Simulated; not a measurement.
## V_N (0) in a 126-atom cell of Si3N4 (P6_3/m)

Aim: the structure, spin and electronic states of V_N in Si3N4 (P6_3/m) with charge 0. The model is a cell of 126 host atoms with 1 N taken out.

Calculated with an electronic-structure code; plane-wave PAW DFT, PBEsol and HSE06; relaxation and single points of a defect supercell.

## 1. The structure

The cell holds 125 atoms: 54 Si and 71 N. Its edges and angles: a = 13.206 Å, b = 13.206 Å, c = 8.731 Å, α = 90.0°, β = 90.0°, γ = 120.0°. It derives from Si3N4 (space group P6_3/m). Nearest the centre at fractional (0.576, 0.453, 0.583): Si59 at 1.74 Å, Si100 at 1.74 Å, Si56 at 1.74 Å, N62 at 2.78 Å, N81 at 2.82 Å, N122 at 2.82 Å, N74 at 2.82 Å, N115 at 2.82 Å.

Known beforehand: the electronic dielectric constant, (4.29, 4.29, 4.37), and the static one, (8.29, 8.29, 8.24), computed on the host (DFPT, PBEsol).

The cell's shortest repeat is 8.7 Å.

The total moment is held at 1 μB.

## 2. Relaxing the atoms, PBEsol

Random displacements of about 0.04 Å break the site symmetry at the start, so that the relaxation can reach a distorted minimum if there is one. Forces are taken at one point at (¼, ¼, ¼). The electron count is odd, so at least one spin is unpaired; this run locks the moment at 1 μB.

q0_M1.relax/input.yaml

```yaml
crystal:
  lattice:
    - [11.43668587, 6.60297367, 0.0]
    - [-11.43668587, 6.60297367, 0.0]
    - [0.0, 0.0, 2.91025578]
  atoms:
    - { symbol: Si, position: [0.0195, 0.806555, 0.75] }
    - { symbol: Si, position: [0.352834, 0.473222, 0.75] }
    - { symbol: Si, position: [0.686167, 0.139889, 0.75] }
    - { symbol: Si, position: [0.212945, 0.0195, 0.25] }
    - { symbol: Si, position: [0.546278, 0.686167, 0.25] }
    - { symbol: Si, position: [0.879612, 0.352834, 0.25] }
    - { symbol: Si, position: [0.139889, 0.453722, 0.25] }
    - { symbol: Si, position: [0.473222, 0.120388, 0.25] }
    - { symbol: Si, position: [0.806555, 0.787055, 0.25] }
    - { symbol: Si, position: [0.193445, 0.212945, 0.75] }
    - { symbol: Si, position: [0.526778, 0.879612, 0.75] }
    - { symbol: Si, position: [0.860111, 0.546278, 0.75] }
    - { symbol: Si, position: [0.120388, 0.647166, 0.75] }
    - { symbol: Si, position: [0.453722, 0.313833, 0.75] }
    - { symbol: Si, position: [0.787055, 0.9805, 0.75] }
    - { symbol: Si, position: [0.313833, 0.860111, 0.25] }
    - { symbol: Si, position: [0.647166, 0.526778, 0.25] }
    - { symbol: Si, position: [0.9805, 0.193445, 0.25] }
    - { symbol: "N", position: [0.0, 0.666667, 0.75] }
    - { symbol: "N", position: [0.333333, 0.333333, 0.75] }
    - { symbol: "N", position: [0.666667, 0.0, 0.75] }
    - { symbol: "N", position: [0.0, 0.333333, 0.25] }
    - { symbol: "N", position: [0.333333, 0.0, 0.25] }
    - { symbol: "N", position: [0.666667, 0.666667, 0.25] }
    - { symbol: "N", position: [0.213458, 0.456533, 0.75] }
    - { symbol: "N", position: [0.546792, 0.123199, 0.75] }
    - { symbol: "N", position: [0.880125, 0.789866, 0.75] }
    - { symbol: "N", position: [0.090259, 0.880125, 0.25] }
    - { symbol: "N", position: [0.423592, 0.546792, 0.25] }
    - { symbol: "N", position: [0.756926, 0.213458, 0.25] }
    - { symbol: "N", position: [0.123199, 0.576408, 0.25] }
    - { symbol: "N", position: [0.456533, 0.243074, 0.25] }
    - { symbol: "N", position: [0.789866, 0.909741, 0.25] }
    - { symbol: "N", position: [0.210134, 0.090259, 0.75] }
    - { symbol: "N", position: [0.543467, 0.756926, 0.75] }
    - { symbol: "N", position: [0.876801, 0.423592, 0.75] }
    - { symbol: "N", position: [0.119875, 0.210134, 0.25] }
    - { symbol: "N", position: [0.453208, 0.876801, 0.25] }
    - { symbol: "N", position: [0.786542, 0.543467, 0.25] }
    - { symbol: "N", position: [0.243074, 0.786542, 0.75] }
    - { symbol: "N", position: [0.576408, 0.453208, 0.75] }
    - { symbol: "N", position: [0.909741, 0.119875, 0.75] }
  supercell: [1, 1, 3]
  defects: [{ vacancy: 82 }]
basis:
  ecutwfc: 420
  xc_grid: 2
hamiltonian:
  xc: pbesol
  pseudopotentials: { kind: paw, paw: { folder: soft_1 }, xc_functional: pbe }
kpoints:
  mp_grid: { grid: [1, 1, 1], shift: [0.25, 0.25, 0.25] }
magnetization:
  spin_polarized: true
  initial_magnetization: 1
  spin_locking: { lock_magnetization: hard }
scf:
  occupations: { method: fixed }
  max_iter: 80
output:
  forces: true
  charged_corrections:
    epsilon: [4.29, 4.29, 4.37]
    static_epsilon: [8.29, 8.29, 8.24]
    defect_position: [0.576408, 0.453209, 0.583333]
relax:
  f_tol: 0.015
  max_steps: 60
  random_displacement: { amplitude: 0.04, seed: 7436 }
checkpoint:
  write: "../q0_M1.relax.run"
  compress: false
  write_wavefunctions: true
  write_every: 100000
```

Run with:

```sh
> dft run input.yaml --threads 32 --pin off --max-ram 84787MiB --backend cuda --events-out ev --progress --plain --runs-dir out --max-vram 78GiB
```

Numbers of over 12 decimals in the logs are rounded to 6 here.

Output:

```text
[... repeated set-up lines and file paths are left out, and long positions are rounded to six places ...]
Engine: dft, aarch64-unknown-linux-gnu
Pseudopotentials: kind: paw
Pseudopotential: Si, paw, valence charge 4, recommended cutoff 420 eV (normal), soft_1/Si.paw
Pseudopotential: N, paw, valence charge 5, recommended cutoff 420 eV (normal), soft_1/N.paw
Functional definition: PBEsol
  exchange = pbesol_x
  correlation = pbesol_c
[...]
Crystal: 125 atoms, lattice volume = 1318.628 Å³
Basis set: ecut = 420 eV, 25805 PW (Γ), exchange–correlation on 180×180×120 points (8 copies of the dense FFT grid, shifted against one another)
Bands: 411, of which v1, the nominal top of the filled ones, is band 286 counted from 1 (285 counted from 0)
Symmetry: 1 space group operations
k-points: 1
Non-local potential: Si, projectors of the file, l = 0: 2, l = 1: 2, l = 2: 1
Non-local potential: N, projectors of the file, l = 0: 2, l = 1: 2, l = 2: 1
PAW form: soft (Blöchl's): semilocal exchange-correlation on the pseudo side does not see the compensation charge
PAW frozen core: Si, regenerated for the run's functional, and the local potential with it (the file was generated under x = pbe(κ = 0.804, μ = 0.219515), c = pbe(β = 0.066725))
PAW frozen core: N, regenerated for the run's functional, and the local potential with it (the file was generated under x = pbe(κ = 0.804, μ = 0.219515), c = pbe(β = 0.066725))
PAW one-centre angular grid: Si, 110 points (default); XC on 64 Gauss nodes
PAW one-centre angular grid: N, 110 points (default); XC on 64 Gauss nodes
Initial density: superposition of atomic densities (chi_scale 0.1, normalization cell, long waves kept (reshape's long-wave potential 0.17 eV rms))
Starting moments: Σ|m| = 1 μB on 125 of 125 sites
Initial wavefunctions: pseudopotential atomic-orbital guess
[...]
Functional: x = pbesol(κ = 0.804, μ = 0.123457), c = pbesol(β = 0.046)
SCF iter   1: F=—  HF=-60670.960002 eV  |Δ(HF+E_count)|=         —  Δρ=7.35e-2 (↑7.31e-2 ↓7.35e-2)  dr2=2.98e2  dr2_m=9.66e-2  M=1.000 μB ∫|m|=1.027 μB  Hψ=3270
preconditioner: auto → Resta (q_TF=auto, 2.373 Å⁻¹)  ε∞=3.6  [insulator: Δε(μ)=0.223 eV  Ē_g=15.296 eV  n_scr=282 (ndim 8)  ℏωp=24.4 eV  f_vac=0.009  ε∞_Penn≈3.6]
spin=Collinear: Resta preconditioning applied to the charge; magnetization (m = ρ↑ − ρ↓) channel mixes plain (no charge-response kernel on spin).
SCF iter   2: F=—  HF=-60598.780624 eV  |Δ(HF+E_count)|=    7.22e1  Δρ=3.75e-2 (↑3.72e-2 ↓3.75e-2)  dr2=7.50e1  dr2_m=4.96e-2  M=1.000 μB ∫|m|=1.022 μB  Hψ=1414
[...]
SCF iter  10: F=-60576.871644 eV  HF=-60576.871643 eV  |Δ(HF+E_count)|=   1.58e-5  Δρ=4.34e-6 (↑4.28e-6 ↓4.34e-6)  dr2=1.15e-6  dr2_m=1.25e-9  M=1.000 μB ∫|m|=1.060 μB  Hψ=2243
SCF 1 converged in 10 iterations: F = -60576.871644 eV  dr2 = 1.15e-6
  greatest PAW one-centre occupation: 0.797 electrons in one spin orbital (limit 2), on the N atom at site 123 (counted from 0), in its partial waves of l = 0
relax step   1: F+E_penalty+E_count = -60576.87164439 eV  Δ(F+E_penalty+E_count) = +0.000e0 eV  max|allowed force component| = 2.551e0 eV/Å  Δτ_max = 0.0000 Å  (10 SCF iters, dr2 threshold 5.63e-6 eV, accepted)
[... the SCF cycles and remarks between the steps are left out from here to the last step ...]
relax step   2: F+E_penalty+E_count = -60579.15939353 eV  Δ(F+E_penalty+E_count) = -2.288e0 eV  max|allowed force component| = 1.518e0 eV/Å  Δτ_max = 0.0970 Å  (5 SCF iters, dr2 threshold 1.00e-4 eV, accepted)
relax step   3: F+E_penalty+E_count = -60580.31562689 eV  Δ(F+E_penalty+E_count) = -1.156e0 eV  max|allowed force component| = 1.094e0 eV/Å  Δτ_max = 0.1878 Å  (6 SCF iters, dr2 threshold 1.00e-4 eV, accepted)
relax step   4: F+E_penalty+E_count = -60580.24932826 eV  Δ(F+E_penalty+E_count) = +6.630e-2 eV  max|allowed force component| = 1.183e0 eV/Å  Δτ_max = 0.2000 Å  (6 SCF iters, dr2 threshold 1.00e-4 eV, rejected (line search))
relax step   5: F+E_penalty+E_count = -60580.40203604 eV  Δ(F+E_penalty+E_count) = -8.641e-2 eV  max|allowed force component| = 3.623e-1 eV/Å  Δτ_max = 0.1000 Å  (8 SCF iters, accepted)
relax step   6: F+E_penalty+E_count = -60580.42271397 eV  Δ(F+E_penalty+E_count) = -2.068e-2 eV  max|allowed force component| = 1.297e-1 eV/Å  Δτ_max = 0.0341 Å  (6 SCF iters, dr2 threshold 1.44e-5 eV, accepted)
relax step   7: F+E_penalty+E_count = -60580.43229369 eV  Δ(F+E_penalty+E_count) = -9.580e-3 eV  max|allowed force component| = 2.584e-1 eV/Å  Δτ_max = 0.0365 Å  (7 SCF iters, dr2 threshold 1.84e-6 eV, accepted)
relax step   8: F+E_penalty+E_count = -60580.43946980 eV  Δ(F+E_penalty+E_count) = -7.176e-3 eV  max|allowed force component| = 2.361e-1 eV/Å  Δτ_max = 0.0532 Å  (6 SCF iters, dr2 threshold 8.55e-6 eV, accepted)
relax step   9: F+E_penalty+E_count = -60580.33084159 eV  Δ(F+E_penalty+E_count) = +1.086e-1 eV  max|allowed force component| = 1.119e0 eV/Å  Δτ_max = 0.1119 Å  (6 SCF iters, dr2 threshold 4.65e-5 eV, rejected (line search))
relax step  10: F+E_penalty+E_count = -60580.45276866 eV  Δ(F+E_penalty+E_count) = -1.330e-2 eV  max|allowed force component| = 1.115e-1 eV/Å  Δτ_max = 0.0445 Å  (8 SCF iters, accepted)
relax step  11: F+E_penalty+E_count = -60580.45565666 eV  Δ(F+E_penalty+E_count) = -2.888e-3 eV  max|allowed force component| = 2.766e-2 eV/Å  Δτ_max = 0.0186 Å  (6 SCF iters, dr2 threshold 2.77e-6 eV, accepted)
relax step  12: F+E_penalty+E_count = -60580.45587192 eV  Δ(F+E_penalty+E_count) = -2.153e-4 eV  max|allowed force component| = 2.070e-2 eV/Å  Δτ_max = 0.0028 Å  (6 SCF iters, accepted)
[...]
SCF iter   1: F=—  HF=-60580.456062 eV  |Δ(HF+E_count)|=         —  Δρ=3.69e-5 (↑3.69e-5 ↓3.50e-5)  dr2=5.86e-5  dr2_m=5.23e-7  M=1.000 μB ∫|m|=1.070 μB  Hψ=1572
[...]
SCF iter   2: F=—  HF=-60580.455941 eV  |Δ(HF+E_count)|=   1.21e-4  Δρ=2.57e-5 (↑2.57e-5 ↓2.43e-5)  dr2=2.70e-5  dr2_m=2.68e-7  M=1.000 μB ∫|m|=1.070 μB  Hψ=838
SCF iter   3: F=—  HF=-60580.455934 eV  |Δ(HF+E_count)|=   7.79e-6  Δρ=4.61e-6 (↑4.61e-6 ↓4.36e-6)  dr2=8.92e-7  dr2_m=7.66e-9  M=1.000 μB ∫|m|=1.070 μB  Hψ=1011
SCF iter   4: F=—  HF=-60580.455933 eV  |Δ(HF+E_count)|=   1.46e-7  Δρ=1.60e-6 (↑1.60e-6 ↓1.57e-6)  dr2=1.36e-7  dr2_m=8.68e-10  M=1.000 μB ∫|m|=1.070 μB  Hψ=1100
SCF iter   5: F=-60580.455933 eV  HF=-60580.455933 eV  |Δ(HF+E_count)|=   3.97e-9  Δρ=4.95e-7 (↑4.85e-7 ↓4.95e-7)  dr2=1.37e-8  dr2_m=4.24e-11  M=1.000 μB ∫|m|=1.070 μB  Hψ=1973
SCF 13 converged in 5 iterations: F = -60580.455933 eV  dr2 = 1.37e-8
relax step  13: F+E_penalty+E_count = -60580.45593346 eV  Δ(F+E_penalty+E_count) = -6.153e-5 eV  max|allowed force component| = 2.783e-3 eV/Å  Δτ_max = 0.0020 Å  (5 SCF iters, accepted)
[...]
NSCF: frozen V_eff on 1 k-points
the band table was solved once a step of the walk had ended and its energy, with any forces and stress, was formed, with the checks that follow a solve (5632 applications of the Hamiltonian). They found nothing against the state; [...]
SCF converged after 5 iterations
Magnetization: 1.0000 μB (286.0000 up, 285.0000 down)
Absolute magnetization: 1.0721 μB (∫|ρ↑−ρ↓|, with the PAW one-centre terms)
Spin contamination: 0.0029 ħ² per cell (⟨S²⟩ above its minimum at these occupations)
Per-site moments (μB) at R_I (Å): [(-3.7163466763676252e-6, 0.716437), (4.318707176912005e-5, 0.714228), (8.484099762421892e-5, 0.715065), [... 6 left out ...]
Free energy (F): -60580.455933 eV
Harris-Foulkes:  -60580.455933 eV  (|F-HF|=3.87e-9)
Internal energy: -60580.455933 eV  (E = F + TS)
E sigma→0 (E₀):  -60580.455933 eV
Fermi energy:    9.563170 (↑ 9.563170, ↓ 7.830007) eV
--- Per-component energies (eV) ---
  E_band       = 459.982168
  E_kinetic    = 11805.744711
  E_local      = -18205.354857  (includes V_loc(G=0)·N_el)
  E_nonlocal   = 3635.484075
  E_hartree    = 6424.939797
  E_xc         = -7310.111677
  E_vxc        = -8050.315986  (∫ρ·V_xc dr)
  E_paw        = -35669.684813  (= ΣΔE_a)
  E_vpaw       = -1575.519771  (= ΣTr[D̂ρ^β])
  E_aug_tail   = 0.063565  (compensation charges beyond the density's cutoff)
  E_ewald      = -21265.236028
  E_core_change = 3.699294  (= ΣΔE_core)
  E_smearing   = -0.000000  (= −TS)
  E_closure    = 0.000000  (closes the sum)
  Σ components = -60580.455933   (vs F -60580.455933, Δ=0.00e0)
--- Forces (eV/Å), atoms counted from 1 ---
  atom   1  Si    -0.00016835     0.00078833     0.00061348
  atom   2  Si     0.00074894    -0.00030696    -0.00190766
  [... 4 atoms left out ...]
  [... 119 more lines of this table ...]
  max |Σ_I F_I| component: 1.34e-5 eV/Å
--- Band table (eV) ---
  k-point 0 ↑: bands = ["-9.8645", "-9.7141", "-9.6598", "-9.2320", "-9.1848", "-9.1477", "-9.0858", "-9.0212", "-8.8803", "-8.7828", [... rest cut ...]
  k-point 0 ↓: bands = ["-9.8607", "-9.7129", "-9.6512", "-9.2280", "-9.1820", "-9.1386", "-9.0846", "-9.0141", "-8.8760", "-8.7812", [... rest cut ...]
--- Relaxed structure (13 steps of the walk, 11 accepted, 0 SCFs on fresh bases) ---
  F+E_penalty+E_count = -60580.45593346 eV   max|allowed force component| = 2.783e-3 eV/Å
  atoms:
    - { symbol: Si, position: [0.017586, 0.805381, 0.252320] }
    - { symbol: Si, position: [0.352585, 0.472607, 0.249327] }
    [... 4 atoms left out ...]
  [... 119 more lines of this table ...]
```

Elapsed: 14 s, on 1 × NVIDIA GB200 with 32 threads of Arm Neoverse V2, shared host; peak memory 2 GiB; 60 s of CPU time.

Step by step:

```
step  energy less that of the first step (eV)  largest force component (eV/Å)
   1                                   0.0000                          2.5514
   2                                  -2.2878                          1.5175
   3                                  -3.4440                          1.0942
   4                                  -3.3777                          1.1832
   5                                  -3.5304                          0.3623
   6                                  -3.5511                          0.1297
   7                                  -3.5606                          0.2584
   8                                  -3.5678                          0.2361
   9                                  -3.4592                          1.1188
  10                                  -3.5811                          0.1115
  11                                  -3.5840                          0.0277
  12                                  -3.5842                          0.0207
  13                                  -3.5843                          0.0028
```

Relaxation steps 4, 9 were tried and not accepted.

The atoms that moved most (Å, from the sites as typed, ahead of the random displacement):

```
atom      dx      dy      dz  length
Si59   0.001  -0.197   0.094   0.218
Si56  -0.013   0.137  -0.164   0.214
N115   0.001   0.161  -0.119   0.200
 N81  -0.003  -0.117   0.060   0.131
 N66   0.031  -0.092   0.070   0.120
 N74   0.020  -0.035  -0.085   0.094
Si97  -0.002   0.050  -0.071   0.087
Si91  -0.028   0.051  -0.057   0.081
```

The largest force component ends at 0.0028 eV/Å, within the tolerance of 0.015 eV/Å. The energy fell by 3.58 eV, counted from the randomly displaced start.

Neighbours of the ideal centre at the end:

```csv
atom,distance (Å)
Si59,1.557
Si56,1.612
Si100,1.784
N115,2.632
N81,2.701
N62,2.726
N66,2.734
N122,2.847
N74,2.895
```

(Continued in part 2 of 2.)

[Logs are printed without paths, hosts, clocks, repeated set-up lines and the standing remarks that a program may print on its own settings, such as how far it seeks lower states.]

[Hosts, paths, dates, database ids (printed as entryN), source tags and the programs' standing remarks are cut or masked in the printed files.]

[A defect's name tells the site on which it was built; relaxed atoms can leave that site.]

[For some hosts the program warned that the k-mesh of the response run may be too coarse for force constants and the static dielectric constant; such warnings are not shown here.]
